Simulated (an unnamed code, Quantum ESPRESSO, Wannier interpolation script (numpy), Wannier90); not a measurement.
# Spin Hall response of ZnAu

Wanted: a Wannier model of ZnAu with spin–orbit coupling and its spin Hall conductivity.

Main program and level: unnamed code; PBE, plane waves, spinors with spin–orbit coupling; Wannier interpolation.

### Step 1. The starting structure

The structure is cubic, space group Pm-3m (No. 221). Conventional cell: a = 3.147 Å, b = 3.147 Å, c = 3.147 Å, α = 90.00°, β = 90.00°, γ = 90.00°. Zn has 8 Au at 2.73 Å nearest. Nearest to Au lie 8 Zn at 2.73 Å. Farther neighbours are not listed.

The cell is taken from the Crystallography Open Database. 

### Step 2. Self-consistent run

A spin Hall current needs spin–orbit coupling here, so the states are spinors from the start. The run fixes the density and the energy scale for the windows of the Wannier step. A path through the zone is solved too, as a test for the model.

input.yaml reads:

```yaml
crystal:
  lattice:
    - [3.147, 0.0, 0.0]
    - [0.0, 3.147, 0.0]
    - [0.0, 0.0, 3.147]
  atoms:
    - { symbol: Zn, position: [0.5, 0.5, 0.5] }
    - { symbol: Au, position: [0.0, 0.0, 0.0] }
kpoints:
  mp_grid: { grid: [7, 7, 7] }
  band_path:
    path:
      - [0.0, 0.0, 0.0]
      - [0.0, 0.5, 0.0]
      - [0.5, 0.5, 0.0]
      - [0.0, 0.0, 0.0]
      - [0.5, 0.5, 0.5]
      - [0.0, 0.5, 0.0]
    npoints: 15
scf:
  occupations: { method: fermi_dirac, width: 0.05 }
  n_extra_bands: 15
  max_iter: 120
  mixing: { algorithm: anderson, beta: 0.7, ndim: 4 }
hamiltonian:
  xc: pbe
magnetization:
  noncollinear: true
  spin_orbit: true
output:
  write_bands: true
  eigenvalues: true
checkpoint:
  write: ck
basis:
  ecutrho_ratio: 12
```

Command:

```sh
> dft run input.yaml --threads 2 --pin off --max-ram 6144MiB --backend cpu --events-out ev --progress --plain --runs-dir out
```

Numbers of over 12 decimals in the logs are rounded to 6 here.

The log of the run:

```text
scf.n_extra_bands = 15 over 31 filled bands (N_el = 31.0): the run solves 46 bands
Engine: dft, aarch64-unknown-linux-gnu
Pseudopotentials: kind: paw_fr
Pseudopotential: Zn, paw_fr, valence charge 12, recommended cutoff 420 eV (normal), Zn.paw#standard-fr
Pseudopotential: Au, paw_fr, valence charge 19, recommended cutoff 420 eV (normal), Au.paw#standard-fr
Functional definition: PBE
  parameter kappa = 0.804
  parameter beta = 0.066725
  exchange = pbe_x(kappa = kappa, mu = beta*pi^2/3)
  correlation = pbe_c(beta = beta)
non-collinear run that drives no moment, with spin-orbit: no starting moment large enough to seed its density (crystal.atoms[].spin), no starting occupations that ask for one, no magnetisation constraint and no magnetic field, so the semilocal B_xc is pinned to zero
Crystal: 2 atoms, lattice volume = 31.167 Å³
Basis set: ecut = 420 eV, 619 PW (Γ)
Bands: 46, of which v1, the nominal top of the filled ones, is band 31 counted from 1 (30 counted from 0)
Symmetry: 48 space group operations + 48 with time reversal
Magnetic group: BNS 221.93 (UNI 1595), of the structure as read, at distance tolerance 3.1e-5 Å
k-points: 20 of 343
Projection manifold: j_resolved (fully-relativistic pseudo-atomic orbitals)
Non-local potential: Zn, projectors of the file, l = 0: 2, l = 1: 4, l = 2: 6, l = 3: 2
Non-local potential: Au, projectors of the file, l = 0: 3, l = 1: 4, l = 2: 4, l = 3: 2
PAW form: soft (Blöchl's): semilocal exchange-correlation on the pseudo side does not see the compensation charge
PAW one-centre angular grid: Zn, 590 points (default); XC on 64 Gauss nodes
PAW one-centre angular grid: Au, 590 points (default); XC on 64 Gauss nodes
Initial density: superposition of atomic densities (chi_scale 0.1, normalization cell, long waves kept (reshape's long-wave potential 0.00 eV rms))
Initial wavefunctions: pseudopotential atomic-orbital guess
Functional: x = pbe(κ = 0.804, μ = 0.219515), c = pbe(β = 0.066725)
SCF iter   1: F=—  HF=-16508.967189 eV  |F-HF|=—  |Δ(HF+E_count)|=         —  Δρ=1.58e-1  dr2=1.05e1  dr2_m=0.00e0 (ungated)  ethr=3.10e-3  |M|=0.00e0 ∫|m|=0.00e0 μB  |m|>n=0.0e0 m-floor=0.0e0 τ_xc=0.0e0  β_m=0.70  ⟨swp⟩=6.6  Hψ=2111  notcnv=0  defer=32
preconditioner: auto → Kerker (q_TF=auto, 2.726 Å⁻¹)  [metal: Δε(μ)=0.086 eV  Ē_g=16.412 eV  σ=0.050 eV  W_gap=0.40  n_scr=6 (ndim 4)  ℏωp=31.9 eV  f_vac=0.000  D(μ)=0.76/eV (n_scr^D=6)]
spin=Noncollinear: Kerker preconditioning applied to the charge; magnetization (m_x, m_y, m_z) channels mix plain (no charge-response kernel on spin).
SCF iter   2: F=—  HF=-16506.514249 eV  |F-HF|=—  |Δ(HF+E_count)|=    2.45e0  Δρ=3.90e-2  dr2=2.00e-1  dr2_m=0.00e0 (ungated)  ethr=3.10e-3  |M|=0.00e0 ∫|m|=0.00e0 μB  |m|>n=0.0e0 m-floor=0.0e0 τ_xc=0.0e0  β_m=0.70  ⟨swp⟩=3.0  Hψ=983  notcnv=0  defer=164  κ⁻¹=1.0e0(r=1)
preconditioner: auto → none  [insulator: Δε(μ)=0.429 eV  Ē_g=15.881 eV  σ=0.050 eV  W_gap=0.67  n_scr=6 (ndim 4)  ℏωp=31.9 eV  f_vac=0.000  D(μ)=0.98/eV (n_scr^D=6)  ε∞_Penn≈5.0]
SCF iter   3: F=—  HF=-16506.472497 eV  |F-HF|=—  |Δ(HF+E_count)|=   4.18e-2  Δρ=3.88e-2  dr2=2.55e-1  dr2_m=0.00e0 (ungated)  ethr=6.44e-4  |M|=0.00e0 ∫|m|=0.00e0 μB  |m|>n=0.0e0 m-floor=0.0e0 τ_xc=0.0e0  β_m=0.70  ⟨swp⟩=2.9  Hψ=990  notcnv=0  defer=168  κ⁻¹=6.4e-2(r=2)
SCF iter   4: F=—  HF=-16506.322685 eV  |F-HF|=—  |Δ(HF+E_count)|=   1.50e-1  Δρ=3.03e-3  dr2=1.51e-3  dr2_m=0.00e0 (ungated)  ethr=6.44e-4  |M|=0.00e0 ∫|m|=0.00e0 μB  |m|>n=0.0e0 m-floor=0.0e0 τ_xc=0.0e0  β_m=0.70  ⟨swp⟩=2.0  Hψ=830  notcnv=0  defer=168  κ⁻¹=1.1e-2(r=3)
SCF iter   5: F=—  HF=-16506.333583 eV  |F-HF|=—  |Δ(HF+E_count)|=   1.09e-2  Δρ=4.73e-3  dr2=4.27e-3  dr2_m=0.00e0 (ungated)  ethr=4.88e-6  |M|=0.00e0 ∫|m|=0.00e0 μB  |m|>n=0.0e0 m-floor=0.0e0 τ_xc=0.0e0  β_m=0.70  ⟨swp⟩=2.0  Hψ=904  notcnv=0  defer=168  κ⁻¹=5.4e-3(r=3)
SCF iter   6: F=—  HF=-16506.333900 eV  |F-HF|=—  |Δ(HF+E_count)|=   3.17e-4  Δρ=3.39e-3  dr2=2.07e-3  dr2_m=0.00e0 (ungated)  ethr=4.88e-6  |M|=0.00e0 ∫|m|=0.00e0 μB  |m|>n=0.0e0 m-floor=0.0e0 τ_xc=0.0e0  β_m=0.70  ⟨swp⟩=1.9  Hψ=616  notcnv=0  defer=168  κ⁻¹=4.7e-4(r=3)
SCF iter   7: F=—  HF=-16506.333585 eV  |F-HF|=—  |Δ(HF+E_count)|=   3.15e-4  Δρ=3.16e-4  dr2=1.70e-5  dr2_m=0.00e0 (ungated)  ethr=4.88e-6  |M|=0.00e0 ∫|m|=0.00e0 μB  |m|>n=0.0e0 m-floor=0.0e0 τ_xc=0.0e0  β_m=0.70  ⟨swp⟩=2.1  Hψ=605  notcnv=0  defer=168  κ⁻¹=4.5e-3(r=3)
SCF iter   8: F=—  HF=-16506.333574 eV  |F-HF|=—  |Δ(HF+E_count)|=   1.17e-5  Δρ=3.56e-5  dr2=2.56e-7  dr2_m=0.00e0 (ungated)  ethr=5.49e-8  |M|=0.00e0 ∫|m|=0.00e0 μB  |m|>n=0.0e0 m-floor=0.0e0 τ_xc=0.0e0  β_m=0.70  ⟨swp⟩=2.0  Hψ=576  notcnv=0  defer=168  κ⁻¹=7.5e-5(r=3)
SCF iter   9: F=-16506.333574 eV  HF=-16506.333574 eV  |F-HF|=6.61e-8  |Δ(HF+E_count)|=   1.02e-7  Δρ=2.13e-5  dr2=8.83e-8  dr2_m=0.00e0 (ungated)  ethr=3.23e-10  |M|=0.00e0 ∫|m|=0.00e0 μB  |m|>n=0.0e0 m-floor=0.0e0 τ_xc=0.0e0  ⟨swp⟩=10.1  Hψ=2077  notcnv=0
SCF 1 converged in 9 iterations: F = -16506.333574 eV  dr2 = 8.83e-8
  greatest PAW one-centre occupation: 1.000 electrons in one spin orbital (limit 2), on the Au atom at site 1 (counted from 0), in its partial waves of l = 0
NSCF: frozen V_eff on 76 k-points
SCF converged after 9 iterations
Stability not checked: this state was not tested for a lower state beside it, because the mixer in use, unlike msr1, does not test its closes by its own steps (another_mixer; see scf.mixing.algorithm and scf.lower_state_search)
Magnetization: |M| = 0.0000 μB,  M = (+0.0000, +0.0000, +0.0000) μB
Absolute magnetization: 0.0000 μB (∫|m|)
  site 0: m = (+0.0000, +0.0000, +0.0000) μB, |m| = 0.0000 μB  (R = 1.12 Å)
  site 1: m = (+0.0000, +0.0000, +0.0000) μB, |m| = 0.0000 μB  (R = 1.12 Å)
Free energy (F): -16506.333574 eV
Harris-Foulkes:  -16506.333574 eV  (|F-HF|=6.61e-8)
Internal energy: -16506.326433 eV  (E = F + TS)
E sigma→0 (E₀):  -16506.330003 eV
Entropy (-TS):   -0.007141 eV (-3.570 meV/atom)
Fermi energy:    17.280657 eV
--- Per-component energies (eV) ---
  E_band       = -172.903913
  E_kinetic    = 736.362594
  E_local      = -3242.945410  (includes V_loc(G=0)·N_el)
  E_nonlocal   = 672.590819
  E_hartree    = 1370.552574
  E_xc         = -366.563738
  E_vxc        = -329.081363  (∫ρ·V_xc dr)
  E_paw        = -11561.607327  (= ΣΔE_a)
  E_vpaw       = -750.941378  (= ΣTr[D̂ρ^β])
  E_aug_tail   = -0.000024  (compensation charges beyond the density's cutoff)
  E_ewald      = -4114.715922
  E_smearing   = -0.007141  (= −TS)
  E_closure    = 0.000000  (closes the sum)
  Σ components = -16506.333574   (vs F -16506.333574, Δ=0.00e0)
--- Band table (eV; the first three rows and the last of 20) ---
  k-point 0: bands = [... 27 lower, 13.2429, 13.9828, 13.9828, 21.2044, 21.2044, 22.3929, 22.3929, 22.3929, ... 11 higher]
  k-point 1: bands = [... 27 lower, 13.1374, 13.8045, 13.8045, 19.7782, 19.7782, 22.3068, 22.3068, 23.0655, ... 11 higher]
  k-point 2: bands = [... 27 lower, 12.8168, 13.5595, 13.5595, 16.9020, 16.9020, 23.9598, 23.9598, 24.8127, ... 11 higher]
  k-point 19: bands = [... 27 lower, 13.8944, 17.8313, 17.8313, 18.8619, 18.8619, 20.1142, 20.1142, 20.8430, ... 11 higher]
```

Run time: 8.1 s. Hardware: 2 threads of Arm Neoverse V2, shared host; peak memory 0.47 GiB; 16 s of CPU time.

Numbers from this step:

| Property | Result |
| --- | --- |
| Fermi energy | 17.28 eV |

The run, held to time reversal, converged; its Fermi energy lies at 17.28 eV on this program's zero.

### Step 3. The Wannier set

The dense sums are done on a tight-binding model made from this coarse mesh. The frozen window covers the Fermi energy, where the model has to be best; the outer window reaches high to give the trial orbitals states to project on.

Trial orbitals: Zn 4s, Zn 4p, Zn 3d, Au 6s, Au 6p and Au 5d (36 spinor functions). The windows are counted from the Fermi energy of the run before: outer to 39.9 eV above it, frozen to 3.0 eV.

input.yaml, the sections that differ from step 2:

```yaml
kpoints:
  mp_grid: { grid: [7, 7, 7] }
checkpoint:
  read: ck
output:
  wannier:
    kmesh: [4, 4, 4]
    projections:
      - { species: Zn, l: s, shell: 4 }
      - { species: Zn, l: p, shell: 4 }
      - { species: Zn, l: d, shell: 3 }
      - { species: Au, l: s, shell: 6 }
      - { species: Au, l: p, shell: 6 }
      - { species: Au, l: d, shell: 5 }
    seedname: w
    disentanglement: { window: [6.3, 57.16], frozen_window: [6.3, 20.28] }
# crystal, scf, hamiltonian, magnetization, basis: as in step 2
```

The log of the run:

```text
Zn: the file doesn't list 4p, so it is added from the neutral free atom; the dataset's partial waves leave at most 2.0e-4 of an orbital's norm unspanned inside its sphere
Au: the file doesn't list 6p, so it is added from the neutral free atom; the dataset's partial waves leave at most 1.8e-2 of an orbital's norm unspanned inside its sphere
[...]
Crystal: 2 atoms, lattice volume = 31.167 Å³
Basis set: ecut = 420 eV, 619 PW (Γ)
Bands: 46, of which v1, the nominal top of the filled ones, is band 31 counted from 1 (30 counted from 0)
Symmetry: 48 space group operations + 48 with time reversal
[...]
k-points: 20 of 343
Projection manifold: j_resolved (fully-relativistic pseudo-atomic orbitals)
[...]
Stability of the state it starts from, as read at its close in the noncollinear treatment: not read, because the mixer in use, unlike msr1, does not test its closes by its own steps (another_mixer)
[...]
iter 1 solved again at ethr=2.03e-6 eV; its pass at ethr=3.10e-3 eV (dr2=6.29e-4 eV) is discarded
SCF iter   1: F=—  HF=-16506.333581 eV  |F-HF|=—  |Δ(HF+E_count)|=         —  Δρ=2.13e-5  dr2=8.80e-8  dr2_m=0.00e0 (ungated)  ethr=2.03e-6  |M|=0.00e0 ∫|m|=0.00e0 μB  |m|>n=0.0e0 m-floor=0.0e0 τ_xc=0.0e0  β_m=0.70  ⟨swp⟩=3.6  Hψ=3147  notcnv=0  defer=2
eigensolver tolerance schedule: the retry pair's looser diagonalisation over-reported the residual by 7143.55 of it (diagonalisation noise at an unbounded share of the residual, at the tolerance the schedule requests for it); recorded, not acted on — ethr = c·dr2/N_el stays at c = 1.0e-1
[...]
SCF iter   2: F=—  HF=-16506.333574 eV  |F-HF|=—  |Δ(HF+E_count)|=   7.55e-6  Δρ=2.02e-5  dr2=1.12e-7  dr2_m=0.00e0 (ungated)  ethr=2.84e-10  |M|=0.00e0 ∫|m|=0.00e0 μB  |m|>n=0.0e0 m-floor=0.0e0 τ_xc=0.0e0  β_m=0.70  ⟨swp⟩=7.0  Hψ=1838  notcnv=0  κ⁻¹=1.0e0(r=1)
SCF iter   3: F=-16506.333574 eV  HF=-16506.333574 eV  |F-HF|=6.16e-9  |Δ(HF+E_count)|=   4.82e-8  Δρ=5.95e-6  dr2=8.19e-9  dr2_m=0.00e0 (ungated)  ethr=2.84e-10  |M|=0.00e0 ∫|m|=0.00e0 μB  |m|>n=0.0e0 m-floor=0.0e0 τ_xc=0.0e0  ⟨swp⟩=1.0  Hψ=1225  notcnv=0
SCF 1 converged in 3 iterations: F = -16506.333574 eV  dr2 = 8.19e-9
[...]
NSCF: frozen V_eff on 12 k-points
WARN: eigensolver did not converge (k=10): 2 band(s) unlocked after 20 sweeps at ethr=3.04e-12 eV (storage-precision floor; scheduled 1.00e-12 eV) (lowest unlocked band 44, counted from 0; max residual 1.97e-5 eV among the unlocked bands, 1.97e-5 eV over every band; other slots of this pass that fall short are told together in one closing line; warning suppressed until the next SCF loop or pass starts)
WARN: eigensolver did not converge in 2 slots of this pass, the one above among them; of largest residual over every band (k=11): 2 band(s) unlocked (lowest unlocked band 44, counted from 0; max residual 5.43e-2 eV among the unlocked bands, 5.43e-2 eV over every band); of lowest unlocked band (k=10): band 44
the Wannier pass solved 12 of the 64 points of its mesh, and has the states at the others by symmetry: states obtained by the crystal's operations at points that were solved too leave a residual of 4.84e-13 eV (read by the count's bands and the next), within 5.56e-6 eV
[...]
SCF converged after 3 iterations
[...]
Magnetization: |M| = 0.0000 μB,  M = (+0.0000, +0.0000, +0.0000) μB
Absolute magnetization: 0.0000 μB (∫|m|)
  site 0: m = (+0.0000, +0.0000, +0.0000) μB, |m| = 0.0000 μB  (R = 1.12 Å)
  site 1: m = (+0.0000, +0.0000, +0.0000) μB, |m| = 0.0000 μB  (R = 1.12 Å)
Free energy (F): -16506.333574 eV
[...]
Internal energy: -16506.326433 eV  (E = F + TS)
E sigma→0 (E₀):  -16506.330003 eV
Entropy (-TS):   -0.007141 eV (-3.570 meV/atom)
Fermi energy:    17.280645 eV
[...]
--- Band table (eV; the first three rows and the last of 20) ---
  k-point 0: bands = [... 27 lower, 13.2429, 13.9828, 13.9828, 21.2044, 21.2044, 22.3929, 22.3929, 22.3929, ... 11 higher]
  k-point 1: bands = [... 27 lower, 13.1374, 13.8045, 13.8045, 19.7782, 19.7782, 22.3068, 22.3068, 23.0655, ... 11 higher]
  k-point 2: bands = [... 27 lower, 12.8168, 13.5595, 13.5595, 16.9020, 16.9020, 23.9598, 23.9598, 24.8127, ... 11 higher]
  k-point 19: bands = [... 27 lower, 13.8944, 17.8313, 17.8313, 18.8618, 18.8618, 20.1142, 20.1142, 20.8429, ... 11 higher]
```

Wall time 16 s (2 threads); peak memory 0.64 GiB.

The run warns that some states missed the solver's threshold; the test on the path below shows whether that reached the model.

The run wrote the overlaps, projections and energies for the next step.

### Step 4. Sums over the zone

The spin Berry curvature peaks sharply where spin–orbit coupling splits states near the Fermi energy, so the sum is repeated on finer meshes, and a temperature smooths the occupation step.

A script picks the subspace from the projections, lowers the spread by a short descent, and takes spin and orbital operators from the orthonormalised projections. Pairs of states closer than 0.02 eV are damped in the spin and orbital sums (the key broadening serves the optics alone). Meshes are rounded to multiples of the Wannier mesh, and the results are averaged over the point group, which imposes its zeros and equalities. The tops of the windows are set anew from the energies on the Wannier mesh. The key l_leaves_out drops the listed p shells from the orbital operator. 

berry.in reads:

```
seed = w
model = projections
fermi_energy = 17.28066
temperature = 100
threads = 2
electrons = 23
meshes = 24 24 24  52 52 52  80 80 80
reduce_mesh = true
outer_window = 6.3 56.82
frozen_window = 6.3 20.28
subspace_iterations = 15
spread_steps = 150
start = atomic
l_leaves_out = 2 5  # p shells of the metals
broadening = 0.1
bands_file = bands.tsv
path = 0 0 0  0 0.5 0  0.5 0.5 0  0 0 0  0.5 0.5 0.5  0 0.5 0
check_window = 1.5
```

Command:

```sh
> python berry.py berry.in
```

The log of the run:

```text
Wannier interpolation of Berry-phase quantities

 bands 86, functions 36, k-points 64 (4 4 4), neighbours 6
 states in the outer window: 66 to 74; frozen: 22 to 28
 subspace: Omega_I = 22.0805 A^2 after 15 iterations; least singular value of the projections 1.06e-01; spread descent 42 steps; share on the trial orbitals 0.9902
 total spread 36.1391 A^2
   n      centre (A)                     spread (A^2)
   1    1.5735    1.5735    1.5735     1.3993
   2    1.5735    1.5735    1.5735     1.3993
   3    1.5735    1.5735    1.5735     1.4430
   4    1.5735    1.5735    1.5735     1.4430
   5    1.5735    1.5735    1.5735     1.4431
   6    1.5735    1.5735    1.5735     1.4431
[...]
sums are averaged over 96 operations of the point group (48 with time reversal)
 Fermi level of the model for 23 electrons at 100 K: 17.0401 eV (-241 meV from the typed one)

 bands on the path within 1.5 eV of the Fermi level: miss against the run's own, r.m.s. 112.9 meV, largest 297 meV (126 levels)
 model ready after 9 s

 anomalous Hall conductivity at the Fermi level (S/cm)
   mesh            T = 0: yz          zx          xy    |  T: yz          zx          xy       seconds   points summed
   24   24   24          0.0         0.0         0.0  |         0.0         0.0         0.0      16.7     13824
   52   52   52          0.0         0.0         0.0  |         0.0         0.0         0.0       6.5      5376
   80   80   80          0.0         0.0         0.0  |         0.0         0.0         0.0      21.4     18304
 mesh 24 24 24: spin Hall z:xy x:yz y:zx     273.2     273.2     273.2; orbital     392.7     392.7     392.7; Nernst   0.000   0.000   0.000
 mesh 52 52 52: spin Hall z:xy x:yz y:zx     282.6     282.6     282.6; orbital     389.1     389.1     389.1; Nernst   0.000   0.000   0.000
 mesh 80 80 80: spin Hall z:xy x:yz y:zx     283.5     283.5     283.5; orbital     389.2     389.2     389.2; Nernst   0.000   0.000   0.000
 largest part removed by the averaging on the shifted mesh 24 24 24 (noise of model and mesh): ahc 0, shc 3, ohc 4

 at the Fermi level, T = 100 K: states below 23.000, density of states 0.432 /eV a cell
[...]
plasma energies xx yy zz (eV):    8.726    8.726    8.726
[...]
spin Hall conductivity ((hbar/e) S/cm); rows current, columns field
   x         0.0        0.0        0.0
             0.0        0.0      283.5
             0.0     -283.5        0.0
   y         0.0        0.0     -283.5
             0.0        0.0        0.0
           283.5        0.0        0.0
   z         0.0      283.5        0.0
          -283.5        0.0        0.0
             0.0        0.0        0.0
 orbital (atom-centred) Hall conductivity ((hbar/e) S/cm); rows current, columns field
   x         0.0        0.0        0.0
             0.0        0.0      389.2
             0.0     -389.2        0.0
   y         0.0        0.0     -389.2
             0.0        0.0        0.0
           389.2        0.0        0.0
   z         0.0      389.2        0.0
          -389.2        0.0        0.0
             0.0        0.0        0.0
[...]
done after 54 s
```

Wall time 54 s (2 threads); peak memory 0.33 GiB; 1.7 min of CPU time.

The model misses the run's bands near the Fermi energy by more than 50 meV r.m.s. or 400 meV, so its sums are not taken as properties.

Read from the output:

```
least singular value of the projections            : 0.1060
miss along the path near the Fermi energy, r.m.s.  : 0.1129 eV
miss along the path near the Fermi energy, largest : 0.2974 eV
```

(Continued in part 2 of 2.)

[Logs and program files are shortened in this print: banners, set-up blocks, solver, clock and traceback lines can be left out without a mark of their own.]

[Logs are printed without paths, hosts, clocks, repeated set-up lines and the standing remarks that a program may print on its own settings, such as how far it seeks lower states.]

[Hosts, paths, dates, database ids (printed as entryN), source tags and the programs' standing remarks are cut or masked in the printed files.]

[Where a cell is said to come from a database of computed structures, the database is the Materials Project.]

[Lattice constants of own cells that a recipe calls measured were typed without a cited source.]

[This study's Quantum ESPRESSO runs used version 7.5.]
